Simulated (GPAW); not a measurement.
# How Te absorbs and reflects light

Aim: the dielectric function of Te, and the optical constants that follow from it. The cell comes from an older database entry, whose edges can differ from later determinations, mostly by under a per cent.

Program: GPAW 26.7.0. Level of theory: DFT, PBE, plane-wave PAW (GPAW data sets), scalar-relativistic, RPA, optical limit. Results are calculated unless marked as measured.

The database entry behind the starting cell differs from later determinations by our own check (inner coordinate of an old entry), so it need not match the best structure at ambient conditions.

**1. The structure**

Symmetry: P3_121, No. 152, trigonal system. Conventional cell: a = 4.454 Å, b = 4.454 Å, c = 5.924 Å, α = 90.00°, β = 90.00°, γ = 120.00°. Te has 2 Te at 2.86 Å nearest.

Coordinates:

```cif
data_structure
_symmetry_space_group_name_H-M 'P3_121'
_symmetry_Int_Tables_number 152
_cell_length_a 4.4540
_cell_length_b 4.4540
_cell_length_c 5.9240
_cell_angle_alpha 90.000
_cell_angle_beta 90.000
_cell_angle_gamma 120.000
_cell_volume 101.78
loop_
_atom_site_label
_atom_site_type_symbol
_atom_site_symmetry_multiplicity
_atom_site_Wyckoff_symbol
_atom_site_fract_x
_atom_site_fract_y
_atom_site_fract_z
_atom_site_occupancy
Te1 Te 3 a 0.73100 0.73100 0.00000 1
```

**2. Ground state**

First the ground state: is it a metal or has it a gap?

This step: DFT, PBE, plane-wave PAW (GPAW data sets), scalar-relativistic, ground state (GPAW 26.7.0).

File gs.py:

```python
from ase import Atoms
from ase.dft.bandgap import bandgap
from gpaw import GPAW, PW, FermiDirac

atoms = Atoms(['Te', 'Te', 'Te'],
              cell=[[4.454000000000, 0.000000000000, 0.000000000000],
                    [-2.227000000000, 3.857277148500, 0.000000000000],
                    [0.000000000000, 0.000000000000, 5.924000000000]],
              scaled_positions=[[0.731000000000, 0.731000000000, 0.000000000000],
                                [0.000000000000, 0.269000000000, 0.666666666700],
                                [0.269000000000, 0.000000000000, 0.333333333300]],
              pbc=[True, True, True])
atoms.calc = GPAW(mode=PW(500), xc='PBE', kpts={'size': (6, 6, 4), 'gamma': True},
                  occupations=FermiDirac(0.05), maxiter=150, txt='gs.txt')
print('energy (eV)', atoms.get_potential_energy())
print('Fermi level (eV)', atoms.calc.get_fermi_level())
print('valence electrons', atoms.calc.get_number_of_electrons())
print('gap (eV)', bandgap(atoms.calc, output=None)[0])
print('direct gap (eV)', bandgap(atoms.calc, direct=True, output=None)[0])
atoms.calc.write('gs.gpw')
```

Command:

```bash
OMP_NUM_THREADS=1 python gs.py
```

Numbers of over 12 decimals in the logs are rounded to 6 here.

The log of the run:

```text
__  _  _
 | _ |_)|_||  |
 |__||  | ||/\| - 26.7.0

Versions:
  Python: 3.12.14
  ASE:    3.29.0
  Numpy:  2.5.5
  Scipy:  1.18.1
  Libxc:  7.0.0

Input parameters:
  mode=PW(ecut=500.0),
  kpts=MonkhorstPack(size=(6, 6, 4), gamma=True),
  maxiter=150,
  occupations=Occupations(name='fermi-dirac', width=0.05, fixmagmom=False),
  xc=XC(name='PBE')

Diagonalizing LCAO Hamiltonian
Converting LCAO to pw mode

        Te

           Te
              Te

Atoms  # Å, Bohr magnetons
|   | symbol |         x |        y |        z |    initial magnetic moments |
| 0 |     Te |  1.627937 | 2.819670 | 0.000000 | ( 0.0000,  0.0000,  0.0000) |
| 1 |     Te | -0.599063 | 1.037608 | 3.949333 | ( 0.0000,  0.0000,  0.0000) |
| 2 |     Te |  1.198126 | 0.000000 | 1.974667 | ( 0.0000,  0.0000,  0.0000) |

Unit cell  # Å
| periodic |         x |        y |        z |  lengths |     angles |
|      yes |  4.454000 | 0.000000 | 0.000000 | 4.454000 |  90.000000 |
|      yes | -2.227000 | 3.857277 | 0.000000 | 4.454000 |  90.000000 |
|      yes |  0.000000 | 0.000000 | 5.924000 | 5.924000 | 120.000000 |

Number of symmetries: 2
Symmetry operations  # r_c * U_cc + t_c -> r_c
|   | kind |            matrix            |
| 0 |  E   |  1, 0, 0,  0, 1, 0,  0, 0, 1 |
| 1 |  C2  |  0, 1, 0,  1, 0, 0,  0, 0,-1 |

BZ-sampling:
  Number of BZ points: 144
  Number of IBZ points: 47

  Monkhorst-Pack size: [6, 6, 4]
  Monkhorst-Pack shift: [0.083333, 0.083333, 0.125]

K-points  # in reciprocal-cell coordinates
|     |                                coordinates |     weight |
|   0 | (  0.00000000,   0.00000000,   0.00000000) | 0.00694444 |
|   1 | (  0.00000000,   0.00000000,   0.25000000) | 0.01388889 |
|   2 | (  0.00000000,   0.00000000,   0.50000000) | 0.00694444 |
|   3 | (  0.16666667,  -0.16666667,  -0.25000000) | 0.01388889 |
|   4 | (  0.16666667,  -0.16666667,   0.00000000) | 0.01388889 |
|   5 | (  0.16666667,  -0.16666667,   0.25000000) | 0.01388889 |
|   6 | (  0.16666667,  -0.16666667,   0.50000000) | 0.01388889 |
|   7 | (  0.16666667,   0.00000000,  -0.25000000) | 0.02777778 |
|   8 | (  0.16666667,   0.00000000,   0.00000000) | 0.02777778 |
|   9 | (  0.16666667,   0.00000000,   0.25000000) | 0.02777778 |
| ... |                                            |            |
|  46 | (  0.50000000,   0.50000000,   0.50000000) | 0.00694444 |

Plane wave coefficients: 2608
Cutoff: 500.0 eV

Spin-components: 1 (collinear spins)
Bands:           12
Projectors:      15
Spin-degeneracy: 2
Datatype:        complex128

Parallelization:
  kpt:    1
  domain: 1
  band:   1

Density:
  Valence electrons: 18.0
  Components: 1
  Grid points: [24 24 32]
  Charge: 0.0  # |e|

Potential:
  Grid points: [24 24 32]

species:
  Te:
    name:    Tellurium
    id:
    Z:       52.0
    valence: 6
    core:    46
    charge:  0.0  # [|e|]
    compensation charges:
      type: gauss
      rc: 0.36  # [Å]
      lmax: 2
    cutoffs:
      filter: 2.09  # [Å]
      core: 3.17  # [Å]
    projectors
    | kind |    occ | energy [eV] | rcut [Å] |
    |   5s |  2.000 |     -15.089 |    1.180 |
    |   5p |  4.000 |      -5.955 |    1.196 |
    |    s |        |      12.123 |    1.180 |
    |    p |        |      21.256 |    1.196 |
    |    d |        |       0.000 |    1.238 |

    Using partial waves for Te as LCAO basis

Reference energy: -554372.050302  # eV

eigensolver:
  PPCG
  Converge bands: occupied
  niter=2

density mixing:
  MSR1-Mixer
  Pratt-step length: 0.05
  Maximum mixing coefficient: 0.75
  Old densities: 10
  SVD Regularization: 0.005
  Good broyden scale: 1.0
  Trust region scale: 1.0
  Backstep threshold: 4.0
  History deletion threshold: 6.0
  Fourier metric: weight=20.0, sigma=0.015

occupation numbers:
  Fermi-Dirac:
    width: 0.0500  # eV

poisson solver:
  ecut: 4000.0  # eV

xc functional:
  name: PBE with 2 nearest neighbor stencil

convergence criteria:
- Maximum [total energy] change in last 3 cyles: 0.0005 eV / valence electron
- Maximum integral of absolute [dens]ity change: 0.0001 electrons / valence electron
- Maximum integral of absolute [eigenst]ate change: 4e-08 eV^2 / valence electron
maximum number of iterations: 150

SCF iterations
|iter     |      energy | eigst |  dens |
|iter:   1||   -9.613529 | -0.31 |       |
|iter:   2||   -9.622556 | -2.17 | -1.23 |
|iter:   3||   -9.602869 | -2.83 | -1.26 |
|iter:   4||   -9.602538 | -3.78 | -1.75 |
|iter:   5||   -9.602737c| -5.09 | -2.45 |
|iter:   6||   -9.602796c| -5.90 | -2.88 |
|iter:   7||   -9.602798c| -7.06 | -3.71 |
|iter:   8||   -9.602798c| -8.08c| -4.45c|

Converged in 8 steps
SCF loop duration: 17.438 s (2.180 s/step)
Energy contributions relative to reference atoms: (reference = -554372.050302)

Energy contributions:
  Kinetic:          15.058684
  Coulomb:         -15.303523
  Zero:              0.374089
  External:          0.000000
  Xc:               -9.731185
  Entropy:          -0.001726
  Spinorbit:         0.000000
  ----------------------------
  Free energy:      -9.603661
  Extrapolated:     -9.602798

dipole moment: (-9.519989, -16.489105, -25.323979)  # |e|*Ang

Fermi level: 5.834
Eigenvalues  # (at kpt = [0.000, 0.000, 0.000])
| band index |      eig [eV] | occ [0-2] |
|          0 |        -7.869 |     2.000 |
|          1 |        -4.571 |     2.000 |
|          2 |        -4.571 |     2.000 |
|          3 |         2.663 |     2.000 |
|          4 |         2.977 |     2.000 |
|          5 |         2.977 |     2.000 |
|          6 |         4.050 |     2.000 |
|          7 |         4.050 |     2.000 |
|          8 |         4.878 |     2.000 |
|          9 |         6.732 |     0.000 |
|         10 |         6.732 |     0.000 |
|         11 |         7.330 |     0.000 |

Gap: 0.170 eV
Transition (v -> c):
  (s=0, k=32, n=8, [0.33, 0.33, 0.50]) -> (s=0, k=32, n=9, [0.33, 0.33, 0.50])
No difference between direct/indirect transitions

--- standard output ---
energy (eV) -9.602798
Fermi level (eV) 5.833693
valence electrons 18.0
gap (eV) 0.169604
direct gap (eV) 0.169604
```

Wall time 19 s (1 thread of Arm Neoverse V2, shared host); peak memory 0.18 GiB.

This step gave:

```
energy                 : -9.603 eV
Fermi energy           : 5.834 eV
gap on the k-mesh      : 0.1696 eV
direct gap on the mesh : 0.1696 eV
electrons              : 18
```

There is a gap, 0.17 eV on this mesh (points off the mesh can give less), so no carriers' term is needed.

**3. Bands for the response**

The response needs many more empty bands than the density does.

This step: DFT, PBE, plane-wave PAW (GPAW data sets), scalar-relativistic, bands at fixed density (GPAW 26.7.0).

File nscf.py:

```python
from ase.dft.bandgap import bandgap
from gpaw import GPAW, FermiDirac

calc = GPAW('gs.gpw').fixed_density(kpts={'size': (9, 9, 5), 'gamma': True}, nbands=61, convergence={'bands': 55},
                                    occupations=FermiDirac(0.001), txt='nscf.txt')
print('gap (eV)', bandgap(calc, output=None)[0])
print('direct gap (eV)', bandgap(calc, direct=True, output=None)[0])
print('top band over the Fermi level (eV)', min(calc.get_eigenvalues(kpt=k)[54] for k in range(len(calc.get_ibz_k_points()))) - calc.get_fermi_level())
calc.write('full.gpw', mode='all')
```

Command:

```bash
OMP_NUM_THREADS=1 python nscf.py
```

The log of the run:

```text
Diagonalizing LCAO Hamiltonian
Converting LCAO to pw mode
convergence criteria:
- Maximum integral of absolute [eigenst]ate change: 4e-08 eV^2 / valence electron
maximum number of iterations: 150

SCF iterations
|iter     |      energy | eigst |  dens |
|iter:   1||             | +3.90 |       |
|iter:   2||             | +2.63 |       |
|iter:   3||             | +1.63 |       |
|iter:   4||             | +0.45 |       |
|iter:   5||             | -0.53 |       |
|iter:   6||             | -1.36 |       |
|iter:   7||             | -1.99 |       |
|iter:   8||             | -2.72 |       |
|iter:   9||             | -3.34 |       |
|iter:  10||             | -4.07 |       |
|iter:  11||             | -4.69 |       |
|iter:  12||             | -5.42 |       |
|iter:  13||             | -6.04 |       |
|iter:  14||             | -6.64 |       |
|iter:  15||             | -7.02 |       |
|iter:  16||             | -7.33 |       |
|iter:  17||             | -7.58c|       |
SCF steps: 17
  __  _  _
 | _ |_)|_||  |
 |__||  | ||/\| - 26.7.0

Versions:
  Python: 3.12.14
  ASE:    3.29.0
  Numpy:  2.5.5
  Scipy:  1.18.1
  Libxc:  7.0.0

Input parameters:
  mode=PW(ecut=500.0),
  convergence={'bands': 55},
  gpts=array([24, 24, 32]),
  kpts=MonkhorstPack(size=(9, 9, 5), gamma=True),
  maxiter=150,
  nbands=61,
  occupations=Occupations(name='fermi-dirac', width=0.001, fixmagmom=False),
  parallel={},
  xc=XC(name='PBE')

--- standard output ---
gap (eV) 0.571642
direct gap (eV) 0.667169
top band over the Fermi level (eV) 26.925117
```

Wall time 7.6 min (1 thread); peak memory 0.5 GiB.

Numbers from this step:

* gap on the k-mesh: 0.5716 eV
* direct gap on the mesh: 0.6672 eV

**4. Dielectric function, RPA**

Local fields let the induced charge screen the field inside the cell, which as a rule lowers ε, most along directions where the density is uneven.

This step: DFT, PBE, plane-wave PAW (GPAW data sets), scalar-relativistic, RPA, optical limit (GPAW 26.7.0).

File df.py:

```python
from gpaw.response.df import DielectricFunction

df = DielectricFunction('full.gpw', frequencies={'type': 'nonlinear', 'domega0': 0.03, 'omega2': 8},
                        ecut=50,
                        eta=0.15,
                        nbands=55,
                        txt='df.txt')
for direction in ['x', 'z']:
    df.get_dielectric_function(xc='RPA', direction=direction, filename=f'df_{direction}.csv')
```

Command:

```bash
OMP_NUM_THREADS=1 python df.py
```

The log of the run:

```text
Using integrator: PointIntegrator
NonLinearFrequencyDescriptor(from 0.000 to 42.611 eV, 444 points)
Nonperiodic BCs:  [False False False]
Using integrator: PointIntegrator
NonLinearFrequencyDescriptor(from 0.000 to 42.611 eV, 444 points)
Nonperiodic BCs:  [False False False]

Calculating chi0 body with:
    Ground state adapter containing:
    Number of spins: 1
    Number of kpoints: 405
    Number of irreducible kpoints: 115
    Number of completely occupied states: 9
    Number of partially occupied states: 9

    Linear response parametrization:
    q_c: [0.0, 0.0, 0.0]
    Number of frequency points: 444
    Planewave cutoff: 50.0
    Number of bands: 55
    Number of planewaves: 97
    Broadening (eta): 0.15

Integrating chi0 body.

Symmetries of q_c:
    Direct symmetries (Uq -> q): 2
    Indirect symmetries (TUq -> q): 2
In total 4 allowed symmetries.

115 groups of equivalent kpoints. 71.604938% reduction.

Integral kind: spectral function

Calculating chi0 optical extensions with:
    Ground state adapter containing:
    Number of spins: 1
    Number of kpoints: 405
    Number of irreducible kpoints: 115
    Number of completely occupied states: 9
    Number of partially occupied states: 9

    Linear response parametrization:
    Number of frequency points: 444
    Planewave cutoff: 50.0
    Number of bands: 55
    Number of planewaves: 97
    Broadening (eta): 0.15
Integrating chi0 head and wings.

Symmetries of q_c:
    Direct symmetries (Uq -> q): 2
    Indirect symmetries (TUq -> q): 2
In total 4 allowed symmetries.

115 groups of equivalent kpoints. 71.604938% reduction.

Integral kind: spectral function wings
```

Wall time 38 s (1 thread); peak memory 0.4 GiB.

Numbers from this step:

```
electronic dielectric constant ε∞, mean over x, y and z (by symmetry where fewer were run) : 42.46
```

Sum at mesh points, not converged in k; values under the direct gap are tails of Lorentzian lines. Im ε against photon energy; read off at these points:

| photon energy (eV) | E ∥ x | E ∥ z |
| --- | --- | --- |
| 0.00 | 0 | 0 |
| 0.50 | 9.61 | 11.3 |
| 0.85 | 23.9 | 50.7 |
| 1.00 | 18.2 | 44.5 |
| 1.50 | 45.2 | 79.1 |
| 1.66 | 53.2 | 74.5 |
| 2.00 | 33.4 | 35.2 |
| 2.50 | 17.0 | 20.4 |
| 3.00 | 8.89 | 10.3 |
| 3.50 | 4.37 | 6.07 |
| 4.00 | 3.02 | 4.24 |
| 4.50 | 2.81 | 3.88 |
| 5.00 | 2.08 | 3.50 |
| 5.50 | 2.24 | 3.42 |
| 6.00 | 2.24 | 2.91 |
| 6.50 | 2.98 | 3.24 |
| 7.00 | 4.31 | 3.26 |
| 7.50 | 4.67 | 2.20 |
| 8.00 | 4.20 | 2.42 |
| 8.50 | 3.94 | 2.29 |
| 9.00 | 2.92 | 1.95 |
| 9.50 | 2.70 | 1.59 |
| 10.00 | 1.95 | 1.28 |
| 10.50 | 1.62 | 1.10 |
| 11.00 | 1.32 | 0.970 |
| 11.50 | 1.20 | 0.931 |
| 12.00 | 1.08 | 0.762 |
| 12.50 | 0.830 | 0.616 |
| 13.00 | 0.768 | 0.532 |
| 13.50 | 0.741 | 0.535 |

Sum at mesh points, not converged in k. The reflectivity at normal incidence by photon energy; read off at these points:

| photon energy (eV) | E ∥ x (%) | E ∥ z (%) |
| --- | --- | --- |
| 0.00 | 51.0 | 58.2 |
| 0.50 | 54.6 | 61.3 |
| 0.62 | 55.9 | 62.9 |
| 1.00 | 50.8 | 62.9 |
| 1.50 | 62.0 | 70.4 |
| 2.00 | 70.1 | 75.7 |
| 2.50 | 67.5 | 73.2 |
| 3.00 | 67.0 | 75.7 |
| 3.14 | 67.9 | 76.3 |
| 3.50 | 66.9 | 71.6 |
| 4.00 | 54.1 | 65.7 |
| 4.50 | 40.2 | 54.4 |
| 5.00 | 32.5 | 54.2 |
| 5.50 | 17.2 | 44.5 |
| 6.00 | 13.2 | 38.9 |
| 6.50 | 15.8 | 33.3 |
| 7.00 | 22.6 | 44.3 |
| 7.21 | 25.3 | 46.7 |
| 7.50 | 28.1 | 41.8 |
| 8.00 | 28.7 | 33.6 |
| 8.50 | 36.9 | 39.9 |
| 9.00 | 36.0 | 40.1 |
| 9.50 | 37.4 | 44.5 |
| 9.68 | 40.5 | 44.5 |
| 10.00 | 38.1 | 42.0 |
| 10.50 | 38.3 | 41.7 |
| 11.00 | 35.1 | 37.8 |
| 11.50 | 35.0 | 35.6 |
| 12.00 | 31.9 | 39.0 |
| 12.50 | 32.4 | 36.5 |
| 13.00 | 27.0 | 30.0 |
| 13.50 | 22.1 | 23.2 |

Sum at mesh points, not converged in k; values under the direct gap are tails of Lorentzian lines. The loss function −Im 1/ε at q → 0 by energy loss; read off at these points:

| energy loss (eV) | E ∥ x | E ∥ z |
| --- | --- | --- |
| 0.00 | 0 | 0 |
| 0.50 | 0.00503 | 0.00254 |
| 1.00 | 0.0175 | 0.0107 |
| 1.50 | 0.0146 | 0.0117 |
| 2.00 | 0.0251 | 0.0192 |
| 2.50 | 0.0397 | 0.0281 |
| 3.00 | 0.0553 | 0.0331 |
| 3.50 | 0.0782 | 0.0527 |
| 4.00 | 0.164 | 0.0843 |
| 4.50 | 0.269 | 0.140 |
| 5.00 | 0.408 | 0.150 |
| 5.27 | 0.527 | 0.203 |
| 5.50 | 0.434 | 0.209 |
| 6.00 | 0.360 | 0.271 |
| 6.50 | 0.240 | 0.283 |
| 7.00 | 0.201 | 0.216 |
| 7.50 | 0.213 | 0.305 |
| 8.00 | 0.238 | 0.352 |
| 8.50 | 0.228 | 0.313 |
| 9.00 | 0.290 | 0.350 |
| 9.50 | 0.297 | 0.353 |
| 10.00 | 0.371 | 0.459 |
| 10.50 | 0.426 | 0.523 |
| 11.00 | 0.554 | 0.674 |
| 11.50 | 0.606 | 0.752 |
| 12.00 | 0.727 | 0.818 |
| 12.50 | 0.930 | 1.12 |
| 13.00 | 1.16 | 1.62 |
| 13.50 | 1.31 | 1.83 |

Sum at mesh points, not converged in k; values under the direct gap are tails of Lorentzian lines. The Im ε, E ∥ x by photon energy; read off at these points:

| photon energy (eV) | without local fields | with local fields |
| --- | --- | --- |
| 0.00 | 0 | 0 |
| 0.50 | 11.1 | 9.61 |
| 0.81 | 27.3 | 23.9 |
| 1.00 | 21.0 | 18.2 |
| 1.50 | 54.7 | 45.2 |
| 1.59 | 60.3 | 52.2 |
| 1.66 | 59.3 | 53.2 |
| 2.00 | 33.3 | 33.4 |
| 2.50 | 16.9 | 17.0 |
| 3.00 | 8.86 | 8.89 |
| 3.50 | 4.55 | 4.37 |
| 4.00 | 3.43 | 3.02 |
| 4.50 | 3.51 | 2.81 |
| 5.00 | 2.72 | 2.08 |
| 5.50 | 3.33 | 2.24 |
| 6.00 | 3.61 | 2.24 |
| 6.50 | 5.25 | 2.98 |
| 7.00 | 7.09 | 4.31 |
| 7.50 | 5.91 | 4.67 |
| 8.00 | 4.77 | 4.20 |
| 8.50 | 3.49 | 3.94 |
| 9.00 | 2.85 | 2.92 |
| 9.50 | 2.55 | 2.70 |
| 10.00 | 1.93 | 1.95 |
| 10.50 | 1.54 | 1.62 |
| 11.00 | 1.37 | 1.32 |
| 11.50 | 1.25 | 1.20 |
| 12.00 | 1.17 | 1.08 |
| 12.50 | 0.956 | 0.830 |
| 13.00 | 0.962 | 0.768 |
| 13.50 | 0.953 | 0.741 |

From ε follow the optical constants at some laser and lamp lines:

| wavelength (nm) | n x | k x | R (%) x | 1/α x | n z | k z | R (%) z | 1/α z |
| --- | --- | --- | --- | --- | --- | --- | --- | --- |
| 1550 | 5.98 | 1.987 | 54.6 | 62 nm | 8.57 | 2.639 | 65.2 | 47 nm |
| 1064 | 5.85 | 1.697 | 53.0 | 50 nm | 7.66 | 3.633 | 65.3 | 23 nm |
| 800 | 6.47 | 3.846 | 63.3 | 17 nm | 6.89 | 5.954 | 71.8 | 11 nm |
| 633 | 3.60 | 5.178 | 70.0 | 9.7 nm | 3.23 | 6.014 | 76.1 | 8.4 nm |
| 532 | 2.48 | 4.111 | 65.8 | 10 nm | 2.53 | 4.872 | 72.1 | 8.7 nm |
| 365 | 0.92 | 2.752 | 67.3 | 11 nm | 0.99 | 3.232 | 72.5 | 9.0 nm |
| 308 | 0.79 | 1.891 | 53.4 | 13 nm | 0.84 | 2.502 | 65.1 | 9.8 nm |

Below the direct gap, k and the depth come from the tails of the Lorentzian lines, not from transitions.

Rows near the edge hang on the gap, which this functional as a rule makes too small, and phonon-assisted absorption is left out.

**5. Results**

```
electronic dielectric constant ε∞, mean over x, y and z (by symmetry where fewer were run) (RPA) : 42.5
```

**Reading.** At this level (PBE, RPA) Te has a mean ε∞ = 42.5 and n = 5.98 at 1550 nm (E ∥ x). On the mesh the gap is 0.57 eV and the least direct gap 0.67 eV, so on this mesh the band edges lie at different points. Local fields change the static value along x from 40.55 to 36.01 (-11 %). The static values by axis are 36.01 (x), 55.37 (z). Excitons and phonon-assisted transitions are missing; PBE gaps are as a rule too small, which pulls the onset down and ε∞ up. Spin-orbit coupling is left out although heavy atoms are present. The gap is small and seen on the mesh alone; bands may touch between the points, and no carriers' term was added. The sum runs over mesh points 0.21 Å⁻¹ apart with no interpolation, so peaks are partly noise of the mesh; over so small a direct gap single mesh points weigh heavily, so ε∞, n and their changes from run to run can be far off.

[Machine, clock and banner lines and Python warnings are left out of the logs.]

[Logs are printed without paths, hosts, clocks, repeated set-up lines and the standing remarks that a program may print on its own settings, such as how far it seeks lower states.]

[Hosts, paths, dates, database ids (printed as entryN), source tags and the programs' standing remarks are cut or masked in the printed files.]
